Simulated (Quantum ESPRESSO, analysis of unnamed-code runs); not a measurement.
# Vibrations at H_P in AlP (F-43m) from displaced atoms (Quantum ESPRESSO), part 2 of 2

Aim: the highest vibrational modes at H_P in AlP (F-43m), charge +1, from forces under small displacements. Model: a cell of 54 host atoms with 1 P taken out and 1 H put in.

Quantum ESPRESSO 7.5; Quantum ESPRESSO plane-wave DFT, PBE, JTH 2.0 PBE potentials; relaxation and finite-displacement force constants of a defect supercell.

So far: The structure; Relaxation.

## 2. Relaxation (continued)

Level of this step: Quantum ESPRESSO plane-wave DFT, PBE, JTH 2.0 PBE potentials; relaxation of all atoms of a defect supercell at fixed charge in a uniform background (Quantum ESPRESSO).

Step by step (22 of 41):

```tsv
step	energy less that of the first step (eV)
0	0.0000
2	-0.2255
4	-0.2785
6	-0.3063
8	-0.3374
10	-0.3787
11	-0.4141
13	-0.5015
15	-0.7836
17	-0.9845
19	-1.0967
21	-1.1531
23	-1.1852
25	-1.2049
27	-1.2158
29	-1.2215
30	-1.2234
32	-1.2262
34	-1.2283
36	-1.2296
38	-1.2303
40	-1.2306
```

The atoms that moved most (Å):

```tsv
atom	dx	dy	dz	length
H28	0.458	0.437	-0.576	0.856
Al33	0.055	-0.104	0.137	0.181
Al27	-0.109	-0.129	-0.043	0.174
Al45	-0.110	0.067	0.093	0.159
Al29	0.050	0.064	-0.086	0.118
P32	-0.070	-0.020	0.016	0.075
P26	-0.041	-0.020	0.047	0.065
Al31	-0.023	-0.051	0.021	0.060
```

First to last step the energy falls by 1.231 eV; the largest move, 0.86 Å, is that of H28.

## 3. Displaced atoms

Forces at +u and −u give one row of force constants by a central difference; the threshold is tighter, since small differences of forces are read.

5 atoms, the light atom and those nearest to it (Al27, H28, Al29, Al33 and Al45) are moved by ±0.015 Å along x, y and z, one at a time: 30 runs. The first:

Input file pw.in:

```
&CONTROL
  calculation = 'scf'
  prefix = 'pwscf'
  outdir = './tmp'
  pseudo_dir = './pseudo'
  tprnfor = .true.
  disk_io = 'low'
/
&SYSTEM
  ibrav = 0
  nat = 54
  ntyp = 3
  ecutwfc = 40
  ecutrho = 240
  nbnd = 114
  occupations = 'smearing'
  smearing = 'fd'
  degauss = 0.00073499
  nspin = 2
  starting_magnetization(1) = 0.1667
  starting_magnetization(2) = 0.1
  starting_magnetization(3) = 0.5
  tot_magnetization = 1
  tot_charge = 1
  nosym = .true.
/
&ELECTRONS
  conv_thr = 1d-09
  electron_maxstep = 100
  mixing_beta = 0.3
  startingpot = 'file'
  startingwfc = 'file'
/
ATOMIC_SPECIES
Al    26.9815 Al.GGA_PBE-JTH.UPF
P     30.9738 P.GGA_PBE-JTH.UPF
H      1.0080 H.GGA_PBE-JTH.UPF
CELL_PARAMETERS angstrom
   0.0000000000    8.2606386929    8.2606386929
   8.2606386929    0.0000000000    8.2606386929
   8.2606386929    8.2606386929    0.0000000000
ATOMIC_POSITIONS crystal
Al     0.0008874182    0.0001128856   -0.0016938675
P      0.0831521738    0.0823640009    0.0837011650
[... 13 atom lines left out ...]
P      0.0856316791    0.7473391468    0.4158992250
[... 10 atom lines left out ...]
Al     0.3298285621    0.3308703403    0.3239616998
H      0.3810206472    0.3824131408    0.5058686609
Al     0.3281496215    0.3281035707    0.6775984063
[... 3 atom lines left out ...]
Al     0.3319628644    0.6815511210    0.3227314029
[... 11 atom lines left out ...]
Al     0.6826125549    0.3309255908    0.3227052168
[... 8 atom lines left out ...]
P      0.7519924307    0.7513175200    0.7455942672
K_POINTS gamma
```

The run is started by

```
$ OMP_NUM_THREADS=1 mpirun -n 4 pw.x -in pw.in > pw.out
```

Output:

```text
[shortened: banners, details of potentials and solvers, and blank lines are left out]
[banner, memory and clock lines left out]
     file Al.GGA_PBE-JTH.UPF: wavefunction(s)  3S 0S 3P 0P renormalized
     file P.GGA_PBE-JTH.UPF: wavefunction(s)  0S 0P renormalized
     file H.GGA_PBE-JTH.UPF: wavefunction(s)  1S 0S 0P renormalized
     gamma-point specific algorithms are used
     bravais-lattice index     =            0
     lattice parameter (alat)  =      22.0764  a.u.
     unit-cell volume          =    7607.9470 (a.u.)^3
     number of atoms/cell      =           54
     number of atomic types    =            3
     number of electrons       =       211.00 (up: 106.00, down: 105.00)
     number of Kohn-Sham states=          114
     kinetic-energy cutoff     =      40.0000  Ry
     charge density cutoff     =     240.0000  Ry
     scf convergence threshold =      1.0E-09
     mixing beta               =       0.3000
     number of iterations used =            8  plain     mixing
[...]
total energy              =   -2513.65222996 Ry
     estimated scf accuracy    <       0.00096753 Ry
     total magnetization       =     1.00 Bohr mag/cell
[...]
iteration # 10     ecut=    40.00 Ry     beta= 0.30
[...]
k = 0.0000 0.0000 0.0000 ( 16324 PWs)   bands (ev):
    -6.6164  -5.6357  -5.6330  -5.6242  -5.5885  -5.5847  -5.5651  -5.5485
[...]
k = 0.0000 0.0000 0.0000 ( 16324 PWs)   bands (ev):
    -6.6073  -5.6216  -5.6184  -5.6118  -5.5836  -5.5800  -5.5543  -5.5474
[...]
the spin up/dw Fermi energies are     6.5135    5.6315 ev
!    total energy              =   -2513.65238175 Ry
[...]
estimated scf accuracy    <          1.9E-10 Ry
[...]
total magnetization       =     1.00 Bohr mag/cell
     absolute magnetization    =     1.15 Bohr mag/cell
     convergence has been achieved in  10 iterations
     Forces acting on atoms (cartesian axes, Ry/au):
     atom    1 type  1   force =     0.00011576   -0.00001708    0.00005335
[...]
Total force =     0.006928     Total SCF correction =     0.000021
```

Force on H28 when it is itself moved (eV/Å):

```tsv
move	Fx	Fy	Fz
−x	0.0589	0.0513	-0.0335
+x	-0.0528	-0.0407	0.0555
−y	0.0484	0.0628	-0.0336
+y	-0.0436	-0.0509	0.0557
−z	-0.0418	-0.0390	0.0601
+z	0.0471	0.0502	-0.0396
```

## 4. The modes

The force constants among the moved atoms are symmetrised, corrected on the diagonal by the sum over all atoms, weighted by the masses and diagonalised.

Frequencies (cm⁻¹): 148, 152, 178, 246, 278, 306, 337, 338, 340, 343, 346, 354, 420, 454, 1635.

The highest, neighbours within 1.3 cm⁻¹ together:

```tsv
mode (cm⁻¹)	modes	mostly on	share
1635	1	H28	0.97
454	1	H28	0.83
420	1	H28	0.64
354	1	3 Al atoms	0.99
346	1	3 Al atoms	0.98
343	1	4 Al atoms	0.99
340	1	Al27	0.94
337	2	2 Al atoms	0.96
```

With one mass changed (modes that lie mostly on that atom and can be followed):

```tsv
atom	new mass (u)	mode (cm⁻¹)	with the new mass (cm⁻¹)	old over new
H28	2.014	1635	1174	1.393
H28	2.014	454	369	1.230
```

## 5. Outcome

| Quantity | Value |
| --- | --- |
| atoms displaced | 5 |
| highest modes | 1635, 454, 420, 354 cm⁻¹ |
| highest mode lies on | H28, share 0.97 |

The highest mode lies at 1635 cm⁻¹, with a share of 0.97 on H28. In the relaxed cell the nearest neighbours of H28 are Al29 at 1.64 Å, Al27 at 2.86 Å and Al33 at 2.98 Å. A mass of 2.01 u on H28 moves the 1635 cm⁻¹ mode to 1174 cm⁻¹, a ratio of 1.393 against 1.414 for the atom alone on a fixed wall. The host's spectrum isn't part of this session; modes inside it are discrete here only because the other atoms are held. Limits: harmonic modes at zero temperature, one cell at the zone centre, and PBE's own bond lengths, which move frequencies by a few per cent; hydrogen in a bridge or a short hydrogen bond is strongly anharmonic, and modes on the outer displaced atoms depend on the cut.

[Logs are printed without paths, hosts, clocks, repeated set-up lines and the standing remarks that a program may print on its own settings, such as how far it seeks lower states.]

[Hosts, paths, dates, database ids (printed as entryN), source tags and the programs' standing remarks are cut or masked in the printed files.]
